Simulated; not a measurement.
## V_Si (Si site 1) in SiC (P6_3mc), charge −1

How does the lattice of SiC (P6_3mc) respond to V_Si (Si site 1) at charge −1, and which states lie at the filling edge? The model is a cell of 96 host atoms with 1 Si taken out.

Program: an electronic-structure code. Level of theory: plane-wave PAW DFT, r2SCAN; relaxation and single points of a defect supercell at fixed charge in a uniform background. Results are calculated unless marked as measured.

Most raw output is cut from this account.

## Step 1: The structure

The cell holds 95 atoms: 47 Si and 48 C. Cell: a = 10.661 Å, b = 10.661 Å, c = 10.076 Å, α = 90.0°, β = 90.0°, γ = 120.0°. It derives from SiC (space group P6_3mc). Nearest the centre at fractional (0.500, 0.500, 0.500): C67 at 1.88 Å, C45 at 1.88 Å, C91 at 1.88 Å, C87 at 1.89 Å, Si27 at 3.08 Å, Si50 at 3.08 Å, Si73 at 3.08 Å, Si74 at 3.08 Å. The cell carries charge −1.

Screening for the image-charge correction: ε∞ = (7.09, 7.09, 7.40), ε0 = (10.40, 10.40, 11.11), computed on the host (DFPT, PBEsol, on the r2SCAN cell), and a cell off the functional's own equilibrium shifts the ionic part.

The cell's shortest repeat is 10.1 Å.

The total moment is held at 3 μB.

## Step 2: Relaxation, r2SCAN

Random displacements of about 0.05 Å break the site symmetry at the start, so that the relaxation can reach a distorted minimum if there is one. Forces are taken at the zone centre alone. The cell holds 1 electron more than the neutral one, with a uniform background that keeps it neutral on the whole. The moment is locked at 3 μB to get this spin state; other moments, where tried, are runs of their own.

Contents of qm1_M3.relax_smeared/input.yaml:

```yaml
crystal:
  lattice:
    - [4.61640126, 2.66528051, 0.0]
    - [-4.61640126, 2.66528051, 0.0]
    - [0.0, 0.0, 10.07645233]
  atoms:
    - { symbol: Si, position: [0.0, 0.0, 0.49984802] }
    - { symbol: Si, position: [0.33333333, 0.66666667, 0.49984802] }
    - { symbol: Si, position: [0.66666667, 0.33333333, 0.49984802] }
    - { symbol: Si, position: [0.0, 0.66666667, 0.24991346] }
    - { symbol: Si, position: [0.33333333, 0.33333333, 0.24991346] }
    - { symbol: Si, position: [0.66666667, 0.0, 0.24991346] }
    - { symbol: Si, position: [0.0, 0.33333333, 0.749914] }
    - { symbol: Si, position: [0.33333333, 0.0, 0.749914] }
    - { symbol: Si, position: [0.66666667, 0.66666667, 0.749914] }
    - { symbol: Si, position: [0.0, 0.0, 0.99984839] }
    - { symbol: Si, position: [0.33333333, 0.66666667, 0.99984839] }
    - { symbol: Si, position: [0.66666667, 0.33333333, 0.99984839] }
    - { symbol: C, position: [0.0, 0.0, 0.18727964] }
    - { symbol: C, position: [0.33333333, 0.66666667, 0.18727964] }
    - { symbol: C, position: [0.66666667, 0.33333333, 0.18727964] }
    - { symbol: C, position: [0.0, 0.0, 0.68728286] }
    - { symbol: C, position: [0.33333333, 0.66666667, 0.68728286] }
    - { symbol: C, position: [0.66666667, 0.33333333, 0.68728286] }
    - { symbol: C, position: [0.0, 0.66666667, 0.43794789] }
    - { symbol: C, position: [0.33333333, 0.33333333, 0.43794789] }
    - { symbol: C, position: [0.66666667, 0.0, 0.43794789] }
    - { symbol: C, position: [0.0, 0.33333333, 0.93794574] }
    - { symbol: C, position: [0.33333333, 0.0, 0.93794574] }
    - { symbol: C, position: [0.66666667, 0.66666667, 0.93794574] }
  supercell: [2, 2, 1]
  defects: [{ vacancy: 72 }]
total_charge: -1
basis:
  ecutwfc: 500
  xc_grid: 2
hamiltonian:
  xc: r2scan
kpoints:
  mp_grid: { grid: [1, 1, 1] }
magnetization:
  spin_polarized: true
  initial_magnetization: 3
  spin_locking: { lock_magnetization: hard }
scf:
  occupations: { method: fermi_dirac, width: 0.01 }
  max_iter: 80
output:
  forces: true
  charged_corrections: { epsilon: [7.09, 7.09, 7.4], static_epsilon: [10.4, 10.4, 11.11] }
relax:
  f_tol: 0.01
  max_steps: 80
  random_displacement: { amplitude: 0.05, seed: 533 }
checkpoint:
  write: "../qm1_M3.relax_smeared.run"
  compress: false
  write_wavefunctions: true
  write_every: 100000
```

Started as:

```
$ dft run input.yaml --threads 4 --pin off --max-ram 9420MiB --backend cpu --events-out ev --progress --plain --runs-dir out
```

Run time: 2.6 min. Hardware: 4 threads of Arm Neoverse V1, shared host; peak memory 2.6 GiB.

The steps of the relaxation:

```
step  energy less that of the first step (eV)  largest force component (eV/Å)
   1                                   0.0000                          2.7934
   2                                  -2.9932                          1.1439
   3                                  -3.9200                          0.0637
   4                                  -3.9233                          0.0160
   5                                  -3.9234                          0.0021
```

The atoms that moved most (Å, from the sites as typed, ahead of the random displacement, the mean shift of all atoms taken out):

```
atom      dx      dy      dz  length
 C45  -0.146  -0.085  -0.059   0.179
 C67   0.146  -0.084  -0.059   0.179
 C91   0.000   0.169  -0.059   0.179
 C87   0.000   0.000   0.173   0.173
 C93  -0.013   0.007   0.004   0.015
 C94   0.013   0.007   0.004   0.015
 C24   0.000  -0.014   0.004   0.015
Si73  -0.002  -0.012   0.005   0.013
```

The largest force component ends at 0.0021 eV/Å, within the tolerance of 0.01 eV/Å. The energy fell by 3.92 eV, counted from the randomly displaced start.

Neighbours of the ideal centre at the end:

```
atom  distance (Å)
 C87         2.060
 C45         2.061
 C67         2.062
 C91         2.066
 Si2         3.065
 Si3         3.066
Si27         3.068
Si50         3.069
 Si9         3.069
Si73         3.071
Si74         3.071
Si78         3.072
Si79         3.072
Si30         3.076
Si52         3.077
Si76         3.079
```

## Step 3: Single point

This run also reports how far each state near the gap is spread, and the spin density at the nuclei.

Contents of qm1_M3.point/input.yaml:

```yaml
crystal:
  checkpoint: "../qm1_M3.relax_smeared.run"
  host: checkpoint
total_charge: -1
basis:
  ecutwfc: 500
  xc_grid: 2
hamiltonian:
  xc: r2scan
kpoints:
  mp_grid: { grid: [1, 1, 1] }
magnetization:
  spin_polarized: true
  initial_magnetization: 3
  spin_locking: { lock_magnetization: hard }
scf:
  occupations: { method: fermi_dirac, width: 0.01 }
  max_iter: 80
output:
  forces: true
  eigenvalues: true
  charged_corrections:
    epsilon: [7.09, 7.09, 7.4]
    static_epsilon: [10.4, 10.4, 11.11]
    defect_position: [0.5, 0.5, 0.499848]
  eigenstates: { localisation: true }
  populations: true
  efg: {}
  band_densities: [{ bands: [v1, v1] }, { bands: [c1, c1] }]
  write_density: true
  write_potential: true
  volumetric_format: npy
  elf: true
checkpoint:
  read: "../qm1_M3.relax_smeared.run"
  write: "../qm1_M3.point.run"
  compress: false
  write_wavefunctions: false
  write_every: 100000
```

Run time: 45 s. Hardware: 4 threads; peak memory 2.4 GiB.

From eigenstates.tsv, first k-point; energies on the run's zero. The participation number counts the atoms that a state is spread over, of 95; bands count from 0.

```
spin  band  energy (eV)  occupation  participation  largest share on  share
down   183        8.547        1.00           53.7               C87   0.04
down   184        8.547        1.00           53.7               C87   0.04
down   185        9.067        1.00           69.6               C13   0.02
down   186        9.153        1.00           68.6               C70   0.02
down   187        9.153        1.00           68.6               C95   0.02
down   188        9.316        1.00           13.4               C87   0.13
down   189       11.022        0.00            5.7               C45   0.38
down   190       11.022        0.00            5.7               C91   0.29
down   191       11.047        0.00            5.0               C87   0.43
down   192       11.844        0.00           76.0              Si53   0.02
down   193       11.844        0.00           76.0              Si29   0.02
  up   186        8.898        1.00           29.0               C87   0.15
  up   187        9.008        1.00           39.8               C67   0.10
  up   188        9.008        1.00           39.8               C91   0.08
  up   189        9.425        1.00            9.6               C87   0.30
  up   190        9.441        1.00           12.1               C45   0.23
  up   191        9.441        1.00           12.1               C67   0.23
  up   192       11.838        0.00           74.6              Si28   0.02
  up   193       11.838        0.00           74.6               Si4   0.02
  up   194       11.958        0.00           84.5               Si7   0.02
  up   195       12.077        0.00           72.3               Si7   0.03
  up   196       12.077        0.00           72.3               Si8   0.03
```

Under r2SCAN at the zone centre alone, the highest filled state is spin up, spread over 12 of 95 atoms, and the lowest empty one, 1.58 eV above it, is spin down, spread over 6 of 95 atoms.

Valence electrons by atom (Löwdin), nearest atoms first, with the excess over far atoms of the same element, which can also hold differences between inequivalent host sites (the log counts sites from 0):

```
atom  distance from the centre (Å)  electrons  excess
 C87                          2.06      4.885  -0.150
 C45                          2.06      4.877  -0.158
 C67                          2.06      4.877  -0.158
 C91                          2.07      4.877  -0.158
 Si2                          3.07      2.876  -0.017
 Si3                          3.07      2.876  -0.017
Si27                          3.07      2.876  -0.017
Si50                          3.07      2.876  -0.017
```

The largest moments in the atoms' spheres: C67 0.35, C91 0.35, C45 0.35, C87 0.35, C21 0.03, C43 0.03 μB.

Contact couplings A = (2/3) μ0 ge μB gN μN ρs / (2S h), for each element's most abundant magnetic isotope:

```
atom  isotope  distance from the centre (Å)  contact spin density (e/Å³)  A (MHz)
 C87      13C                          2.06                        0.914     50.7
 C45      13C                          2.06                        0.858     47.7
 C67      13C                          2.06                        0.858     47.7
 C91      13C                          2.07                        0.858     47.7
Si30     29Si                          3.08                       -0.213      9.3
Si52     29Si                          3.08                       -0.213      9.3
Si76     29Si                          3.08                       -0.213      9.3
 Si2     29Si                          3.07                       -0.195      8.6
 Si3     29Si                          3.07                       -0.195      8.6
Si27     29Si                          3.07                       -0.195      8.6
```

Spin density in the ac plane at fractional y = 0.500, through the centre, with atoms of Si and C within 0.45 Å of it.

Ten even steps from '_' (-0.01 e/Å³) to '@' (0.60 e/Å³), each cell a mean:
```
____________________________________________________________
____________________________________________________________
____________________________________________________________
____________________________________________________________
____________________________......__________________________
__________________________..==++::__________________________
____________________________::++..__________________________
__________________________..**@@--__________________________
__________________________..==**--..________________________
____________________________......__________________________
____________________________________________________________
____________________::..____________________________________
______________......##++::__________________________________
____________..--**++%%**::__________________________________
______________::==::..::..__________________________________
______________....__________________________________________
____________________________________________________________
____________________________________________________________
____________________________________________________________
____________________________________________________________
____________________________________________________________
____________________________________________________________
____________________________________________________________
____________________________________________________________
```
Columns run along a (10.7 Å), rows up along c (10.1 Å). Atoms in or near the plane, at fractional coordinates: Si at (0.00, 0.50), Si at (0.33, 0.25), Si at (0.17, 0.75), Si at (0.00, 0.00), C at (0.00, 0.19), C at (0.00, 0.69), C at (0.32, 0.43), C at (0.17, 0.94), Si at (0.83, 0.25), Si at (0.67, 0.75), Si at (0.50, 0.00), C at (0.50, 0.19), C at (0.50, 0.70), C at (0.83, 0.44) and more.

Valence density in the ac plane at fractional y = 0.500, through the centre, with atoms of Si and C within 0.45 Å of it. It is the smooth field of the valence electrons, not physical close to the nuclei.

Values in e/Å³, 13 rows by 16 columns, each cell a mean:
```
0.3 0.9 1.6 1.3 0.3 0.1 0.2 0.3 0.3 0.9 1.6 1.3 0.3 0.1 0.2 0.3
0.2 0.4 1.2 0.9 0.2 0.1 0.1 0.2 0.2 0.4 1.1 0.9 0.2 0.1 0.1 0.1
0.3 0.3 0.4 0.3 0.1 0.1 0.2 0.4 0.5 0.4 0.4 0.3 0.2 0.1 0.1 0.3
1.4 0.8 0.2 0.2 0.2 0.1 0.3 1.3 1.6 0.9 0.2 0.2 0.2 0.1 0.3 1.1
1.4 0.6 0.2 0.2 0.1 0.1 0.2 0.7 0.8 0.4 0.2 0.2 0.1 0.1 0.2 1.1
0.5 0.2 0.1 0.1 0.1 0.1 0.1 0.1 0.1 0.1 0.1 0.1 0.1 0.2 0.2 0.5
0.2 0.3 0.1 0.2 0.8 0.9 0.3 0.0 0.0 0.0 0.1 0.2 0.7 1.2 0.9 0.3
0.2 0.2 0.1 0.2 1.1 1.6 0.5 0.1 0.0 0.1 0.1 0.1 0.8 1.6 1.0 0.3
0.1 0.1 0.1 0.1 0.5 0.8 0.4 0.1 0.1 0.1 0.0 0.1 0.4 0.8 0.4 0.2
0.8 0.3 0.1 0.1 0.3 0.1 0.5 0.7 0.8 0.3 0.1 0.1 0.2 0.1 0.5 0.7
1.6 0.5 0.1 0.1 0.3 0.2 0.6 1.5 1.6 0.5 0.1 0.1 0.3 0.2 0.6 1.5
0.9 0.3 0.1 0.1 0.1 0.1 0.2 0.7 0.9 0.3 0.1 0.1 0.1 0.1 0.2 0.7
0.3 0.4 0.5 0.4 0.2 0.1 0.2 0.3 0.3 0.4 0.5 0.4 0.2 0.1 0.2 0.3
```
Columns run along a (10.7 Å), rows up along c (10.1 Å). Atoms in or near the plane, at fractional coordinates: Si at (0.00, 0.50), Si at (0.33, 0.25), Si at (0.17, 0.75), Si at (0.00, 0.00), C at (0.00, 0.19), C at (0.00, 0.69), C at (0.32, 0.43), C at (0.17, 0.94), Si at (0.83, 0.25), Si at (0.67, 0.75), Si at (0.50, 0.00), C at (0.50, 0.19), C at (0.50, 0.70), C at (0.83, 0.44) and more.

ELF in the ac plane at fractional y = 0.500, through the centre, with atoms of Si and C within 0.45 Å of it. It is the smooth field of the valence electrons, not physical close to the nuclei.

Ten even steps from '0' (0.02) to '9' (0.93), each cell a mean:
```
159953675101321259963675101331
169831574000232169841574000232
136887863000011135787863000011
013799862000001113699962000000
334456531000244455456531000123
678623122002576589623122001577
379831132002673179821132002675
069841331002675379831331001573
787521110000478888521110000478
996200000000146654100000000269
653100013332101210000012333445
312200257776410000000257767862
223200377558730000000268537983
133100365137740000000257316983
111000267689730000000147878752
000000158999510000000037998520
332100135664443332100024565433
676300121133787676300121133787
367510122125996377410132125996
156400023226983156400023226983
786200001113688776200001113688
985100000001479985100000001479
544333321000245654333321000245
337876763001211337876763001211
```
Columns run along a (10.7 Å), rows up along c (10.1 Å). Atoms in or near the plane, at fractional coordinates: Si at (0.00, 0.50), Si at (0.33, 0.25), Si at (0.17, 0.75), Si at (0.00, 0.00), C at (0.00, 0.19), C at (0.00, 0.69), C at (0.32, 0.43), C at (0.17, 0.94), Si at (0.83, 0.25), Si at (0.67, 0.75), Si at (0.50, 0.00), C at (0.50, 0.19), C at (0.50, 0.70), C at (0.83, 0.44) and more.

## Step 4: A variation

The first relaxation is repeated from another random start, with a change in its input.

Contents of qm1_M3.try0/input.yaml:

```yaml
crystal:
  lattice:
    - [4.61640126, 2.66528051, 0.0]
    - [-4.61640126, 2.66528051, 0.0]
    - [0.0, 0.0, 10.07645233]
  atoms:
    - { symbol: Si, position: [0.0, 0.0, 0.49984802] }
    - { symbol: Si, position: [0.33333333, 0.66666667, 0.49984802] }
    - { symbol: Si, position: [0.66666667, 0.33333333, 0.49984802] }
    - { symbol: Si, position: [0.0, 0.66666667, 0.24991346] }
    - { symbol: Si, position: [0.33333333, 0.33333333, 0.24991346] }
    - { symbol: Si, position: [0.66666667, 0.0, 0.24991346] }
    - { symbol: Si, position: [0.0, 0.33333333, 0.749914] }
    - { symbol: Si, position: [0.33333333, 0.0, 0.749914] }
    - { symbol: Si, position: [0.66666667, 0.66666667, 0.749914] }
    - { symbol: Si, position: [0.0, 0.0, 0.99984839] }
    - { symbol: Si, position: [0.33333333, 0.66666667, 0.99984839] }
    - { symbol: Si, position: [0.66666667, 0.33333333, 0.99984839] }
    - { symbol: C, position: [0.0, 0.0, 0.18727964] }
    - { symbol: C, position: [0.33333333, 0.66666667, 0.18727964] }
    - { symbol: C, position: [0.66666667, 0.33333333, 0.18727964] }
    - { symbol: C, position: [0.0, 0.0, 0.68728286] }
    - { symbol: C, position: [0.33333333, 0.66666667, 0.68728286] }
    - { symbol: C, position: [0.66666667, 0.33333333, 0.68728286] }
    - { symbol: C, position: [0.0, 0.66666667, 0.43794789] }
    - { symbol: C, position: [0.33333333, 0.33333333, 0.43794789] }
    - { symbol: C, position: [0.66666667, 0.0, 0.43794789] }
    - { symbol: C, position: [0.0, 0.33333333, 0.93794574] }
    - { symbol: C, position: [0.33333333, 0.0, 0.93794574] }
    - { symbol: C, position: [0.66666667, 0.66666667, 0.93794574] }
  supercell: [2, 2, 1]
  defects: [{ vacancy: 72 }]
total_charge: -1
basis:
  ecutwfc: 500
  xc_grid: 2
hamiltonian:
  xc: r2scan
kpoints:
  mp_grid: { grid: [1, 1, 1] }
magnetization:
  spin_polarized: true
  initial_magnetization: 3
  spin_locking: { lock_magnetization: hard }
scf:
  occupations: { method: fermi_dirac, width: 0.01 }
  max_iter: 80
output:
  forces: true
  charged_corrections:
    epsilon: [7.09, 7.09, 7.4]
    static_epsilon: [10.4, 10.4, 11.11]
    defect_position: [0.5, 0.5, 0.499848]
relax:
  f_tol: 0.01
  max_steps: 40
  random_displacement: { amplitude: 0.3, seed: 633 }
```

Run time: 3.2 min. Hardware: 4 threads; peak memory 2.5 GiB; 13 min of CPU time.

The change under test: another random start. Keys that steer the run, such as step limits, occupations and the start, can differ too, as the input shows.

Step by step:

```
step  energy less that of the first step (eV)  largest force component (eV/Å)
   1                                   0.0000                         25.6214
   2                                 -62.6195                         12.0581
   3                                 -95.8215                          3.9028
   4                                 -99.5116                          0.0804
   5                                 -99.5188                          0.0200
   6                                 -99.5189                          0.0013
```

The atoms that moved most (Å, from the sites as typed, ahead of the random displacement, the mean shift of all atoms taken out):

```
atom      dx      dy      dz  length
 C67   0.146  -0.085  -0.059   0.179
 C91   0.000   0.169  -0.059   0.179
 C45  -0.146  -0.084  -0.059   0.179
 C87   0.000   0.000   0.173   0.173
 C24   0.000  -0.014   0.004   0.015
 C93  -0.013   0.007   0.004   0.015
 C94   0.013   0.007   0.004   0.015
 Si2   0.011   0.004   0.005   0.013
```

With the change (another random start) the relaxation ends 0.000 eV above the first, level with it.

From the caveats of place-levels on the r2SCAN run of this state at the zone centre alone, each cut to its opening words:

- charge −1 (3 μB): its only k-point is the zone centre, where a defect's energies can be off by tenths of an eV or more
- charge −1 (3 μB): flagged: stability check not made

The relaxation ends 1048 meV an atom lower than the displaced start, with a largest force component of 0.0013 eV/Å.

## Step 5: Summary of results

| Property | Result |
| --- | --- |
| charge | −1 |
| total moment | 3.00 μB, locked in the input |
| energy gained in the first finished relaxation of this state as set up | 3.92 eV, from the randomly displaced start |
| largest displacement from the ideal sites | 0.18 Å |
| atoms nearest to the centre | C 2.06, C 2.06, C 2.06, C 2.07, Si 3.07, Si 3.07, Si 3.07, Si 3.07, Si 3.07, Si 3.07, Si 3.07, Si 3.07, Si 3.07, Si 3.08 Å |
| correction by place-levels, image charge and alignment (r2SCAN) | 0.42 eV |
| highest filled state at the first k-point | spin up, spread over 12 of 95 atoms |
| lowest empty state at the first k-point | 1.58 eV above it, spin down, spread over 6 of 95 atoms |
| largest contact hyperfine coupling | 51 MHz (13C, C87) |

At charge −1 the cell relaxes by 3.92 eV from its start (a figure that depends in part on that start) in its first finished relaxation; after the last one (r2SCAN) atoms stand up to 0.18 Å from the ideal sites; at the first k-point the highest filled state is spread over 12 of 95 atoms and the lowest empty one lies 1.58 eV above it. place-levels (r2SCAN) holds charge −1 at 3 μB, and puts (0/−1) at 0.80 eV above the valence top, with a gap of 2.59 eV. The energy fell by 3.923 eV from the randomly displaced start; against the sites as typed, C45 ends farthest off, by 0.18 Å, once the mean shift is taken out. Against a neutral run at the same places, place-levels reads the difference in charge as narrow (1.70 Å where it is widest against the cell, wide from 1.75 Å); the carrier so read can be that of either run. With the change (another random start) the relaxation ends 0.000 eV above the first, level with it. Limits: sampling at the zone centre alone can move energies of charged and open-shell states by tenths of an eV or more in cells of this size; r2SCAN makes the gap too small and tends to spread out bound carriers.

[Logs are printed without paths, hosts, clocks, repeated set-up lines and the standing remarks that a program may print on its own settings, such as how far it seeks lower states.]

[Hosts, paths, dates, database ids (printed as entryN), source tags and the programs' standing remarks are cut or masked in the printed files.]

[A defect's name tells the site on which it was built; relaxed atoms can leave that site.]

[For some hosts the program warned that the k-mesh of the response run may be too coarse for force constants and the static dielectric constant; such warnings are not shown here.]
